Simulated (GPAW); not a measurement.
# CaS (Oldhamite): optical spectrum from first principles, part 2 of 2

Wanted: where CaS (Oldhamite) starts to absorb, how strongly, and its refractive index. The cell comes from an older database entry, whose edges can differ from later determinations, mostly by under a per cent.

GPAW 26.7.0; DFT, RPBE, plane-wave PAW (GPAW data sets), scalar-relativistic, RPA, optical limit.

So far. Step 2 (Ground state): There is a gap, 3.01 eV on this mesh (points off the mesh can give less), so no carriers' term is needed.

The database entry behind the starting cell differs from later determinations by our own check (0.1 to 0.3 % short, probably kX units), so it need not match the best structure at ambient conditions.

### Step 4. Dielectric function, RPA (continued)

Values under the direct gap are tails of Lorentzian lines. Im ε, E ∥ x against photon energy; read off at these points:

photon energy (eV), Im ε, E ∥ x and a bar:
```
     0.00       0.00 
     0.50       0.01 
     1.00       0.03 
     1.50       0.05 
     2.00       0.08 
     2.50       0.14 #
     3.00       0.31 #
     3.50       1.46 #######
     4.00       2.54 ############
     4.50       3.73 ##################
     5.00       4.60 ######################
     5.50       5.09 ########################
     6.00       5.27 #########################
     6.28       6.23 ##############################
     6.50       5.50 ##########################
     7.00       5.58 ###########################
     7.50       5.90 ############################
     8.00       5.17 #########################
     8.50       3.64 ##################
     9.00       3.22 ################
     9.50       2.07 ##########
    10.00       1.40 #######
    10.50       1.38 #######
    11.00       1.33 ######
    11.50       1.59 ########
    12.00       1.78 #########
    12.26       2.00 ##########
    12.50       1.82 #########
    13.00       1.25 ######
    13.50       1.07 #####
    14.00       0.87 ####
    14.50       0.88 ####
    15.00       0.74 ####
    15.50       0.66 ###
    16.00       0.75 ####
    16.50       0.68 ###
    17.00       0.92 ####
    17.50       0.95 #####
    18.00       0.63 ###
    18.50       0.53 ###
    19.00       0.59 ###
    19.50       0.47 ##
```

Re ε, E ∥ x against photon energy:

| photon energy (eV) | Re ε, E ∥ x |
| --- | --- |
| 0 | 4.54 |
| 1 | 4.64 |
| 2 | 5.00 |
| 3 | 6.00 |
| 4 | 6.64 |
| 5 | 5.65 |
| 6 | 4.02 |
| 7 | 2.05 |
| 8 | -0.551 |
| 9 | -1.16 |
| 10 | -0.341 |
| 11 | 0.269 |
| 12 | 0.504 |
| 13 | -0.199 |
| 14 | 0.108 |
| 15 | 0.196 |
| 16 | 0.518 |
| 17 | 0.689 |
| 18 | 0.282 |
| 19 | 0.426 |

Refractive index n and extinction k against photon energy:

| photon energy (eV) | n | k |
| --- | --- | --- |
| 0.0 | 2.13 | 0 |
| 0.5 | 2.14 | 0.00339 |
| 1.0 | 2.15 | 0.00717 |
| 1.5 | 2.19 | 0.0119 |
| 2.0 | 2.24 | 0.0186 |
| 2.5 | 2.31 | 0.0303 |
| 3.0 | 2.45 | 0.0627 |
| 3.5 | 2.63 | 0.276 |
| 4.0 | 2.62 | 0.484 |
| 4.5 | 2.60 | 0.718 |
| 5.0 | 2.54 | 0.904 |
| 5.5 | 2.46 | 1.03 |
| 6.0 | 2.31 | 1.14 |
| 6.5 | 2.07 | 1.33 |
| 7.0 | 2.00 | 1.40 |
| 7.5 | 1.88 | 1.57 |
| 8.0 | 1.52 | 1.70 |
| 8.5 | 1.18 | 1.54 |
| 9.0 | 1.06 | 1.52 |
| 9.5 | 0.787 | 1.31 |
| 10.0 | 0.742 | 0.944 |
| 10.5 | 0.855 | 0.805 |
| 11.0 | 0.901 | 0.737 |
| 11.5 | 1.05 | 0.758 |
| 12.0 | 1.08 | 0.819 |
| 12.5 | 0.932 | 0.974 |
| 13.0 | 0.731 | 0.856 |
| 13.5 | 0.727 | 0.738 |
| 14.0 | 0.703 | 0.621 |
| 14.5 | 0.763 | 0.579 |
| 15.0 | 0.692 | 0.531 |
| 15.5 | 0.796 | 0.415 |
| 16.0 | 0.846 | 0.445 |
| 16.5 | 0.826 | 0.409 |
| 17.0 | 0.959 | 0.480 |
| 17.5 | 0.771 | 0.613 |
| 18.0 | 0.697 | 0.451 |
| 18.5 | 0.740 | 0.356 |
| 19.0 | 0.760 | 0.389 |
| 19.5 | 0.746 | 0.316 |

Values under the direct gap are tails of Lorentzian lines. Im ε, E ∥ x against photon energy; read off at these points:

| photon energy (eV) | without local fields | with local fields |
| --- | --- | --- |
| 0.00 | 0 | 0 |
| 0.50 | 0.0188 | 0.0145 |
| 1.00 | 0.0401 | 0.0309 |
| 1.50 | 0.0678 | 0.0519 |
| 2.00 | 0.110 | 0.0831 |
| 2.50 | 0.188 | 0.140 |
| 3.00 | 0.423 | 0.307 |
| 3.50 | 2.09 | 1.46 |
| 4.00 | 3.68 | 2.54 |
| 4.50 | 5.00 | 3.73 |
| 5.00 | 5.90 | 4.60 |
| 5.50 | 6.48 | 5.09 |
| 6.00 | 6.57 | 5.27 |
| 6.23 | 7.68 | 6.23 |
| 6.28 | 7.61 | 6.23 |
| 6.50 | 6.67 | 5.50 |
| 7.00 | 6.58 | 5.58 |
| 7.50 | 6.64 | 5.90 |
| 8.00 | 5.60 | 5.17 |
| 8.50 | 3.83 | 3.64 |
| 9.00 | 3.25 | 3.22 |
| 9.50 | 2.10 | 2.07 |
| 10.00 | 1.67 | 1.40 |
| 10.50 | 1.81 | 1.38 |
| 11.00 | 1.82 | 1.33 |
| 11.50 | 2.35 | 1.59 |
| 12.00 | 2.36 | 1.78 |
| 12.50 | 1.69 | 1.82 |
| 13.00 | 1.11 | 1.25 |
| 13.50 | 1.04 | 1.07 |
| 14.00 | 0.934 | 0.874 |
| 14.50 | 0.823 | 0.884 |
| 15.00 | 0.577 | 0.735 |
| 15.50 | 0.628 | 0.661 |
| 16.00 | 0.530 | 0.753 |
| 16.50 | 0.476 | 0.676 |
| 17.00 | 0.510 | 0.920 |
| 17.50 | 0.230 | 0.946 |
| 18.00 | 0.199 | 0.629 |
| 18.50 | 0.217 | 0.527 |
| 19.00 | 0.175 | 0.591 |
| 19.50 | 0.153 | 0.471 |

The loss function −Im 1/ε at q → 0, E ∥ x has structure finer than the step of the table below, so its rows give means over 1 eV, whole bins alone (the curve runs from 0 to 19.9 eV). Peaks (eV: height): 10.2: 0.733, 15.1: 1.31, 18.0: 1.35, 19.1: 1.20.

Values under the direct gap are tails of Lorentzian lines. Table of loss function −Im 1/ε at q → 0, E ∥ x by energy loss; means over each step:

energy loss (eV), loss function −Im 1/ε at q → 0, E ∥ x and a bar:
```
        1       0.00 
        2       0.00 
        3       0.01 
        4       0.05 #
        5       0.09 ##
        6       0.12 ###
        7       0.16 ####
        8       0.20 #####
        9       0.30 #######
       10       0.62 ###############
       11       0.67 ################
       12       0.53 #############
       13       0.76 ##################
       14       1.06 #########################
       15       1.16 ############################
       16       0.94 ######################
       17       0.79 ###################
       18       1.25 ##############################
       19       1.10 ##########################
```

At chosen wavelengths:

| wavelength (nm) | n | k | R (%) | 1/α |
| --- | --- | --- | --- | --- |
| 1550 | 2.15 | 0.006 | 13.3 | 22 µm |
| 800 | 2.19 | 0.012 | 13.9 | 5.1 µm |
| 633 | 2.23 | 0.018 | 14.5 | 2.8 µm |
| 405 | 2.48 | 0.072 | 18.1 | 449 nm |
| 308 | 2.62 | 0.494 | 21.5 | 50 nm |
| 248 | 2.54 | 0.903 | 23.9 | 22 nm |
| 193 | 2.09 | 1.371 | 26.9 | 11 nm |

Below the direct gap, k and the depth come from the tails of the Lorentzian lines, not from transitions.

Rows near the edge hang on the gap, which this functional as a rule makes too small, and phonon-assisted absorption is left out.

### Step 5. Results

```
electronic dielectric constant ε∞, mean over x, y and z (by symmetry where fewer were run) (RPA) : 4.54
main peak of Im epsilon, first axis                                                              : 6.26 eV
```

What this shows: At this level (RPBE, RPA) CaS has ε∞ = 4.54 and n = 2.15 at 1550 nm, and Im ε peaks at 6.3 eV. On the mesh the gap is 2.50 eV and the least direct gap 3.30 eV, so on this mesh the band edges lie at different points. Local fields change the static value along x from 5.23 to 4.54 (-13 %). Distinct maxima of Im ε, read by a parabola through the highest points, lie at 5.65 eV (5.5), 6.26 eV (6.2), 7.53 eV (5.9) and 12.26 eV (2.0). Excitons and phonon-assisted transitions are missing; RPBE gaps are as a rule too small, which pulls the onset down and ε∞ up. The sum runs over mesh points, so small or evenly spaced maxima can still be ripples of the mesh.

Measured cost of the runs behind these results (GPAW, RPBE, CaS, 2 atoms, cutoff 400 eV), all on 1 thread of Arm Neoverse V1, shared host:

| run | k-mesh | local-field cutoff | wall time |
| --- | --- | --- | --- |
| SCF | 7×7×7 | – | 4.3 s |
| states at fixed density | 16×16×16 | – | 81 s |
| dielectric function | 16×16×16 | 30 eV | 12 s |

Each time is that of one step. Some steps read the files of earlier runs, which need not all be listed here.

[Machine, clock and banner lines and Python warnings are left out of the logs.]

[Logs are printed without paths, hosts, clocks, repeated set-up lines and the standing remarks that a program may print on its own settings, such as how far it seeks lower states.]

[Hosts, paths, dates, database ids (printed as entryN), source tags and the programs' standing remarks are cut or masked in the printed files.]
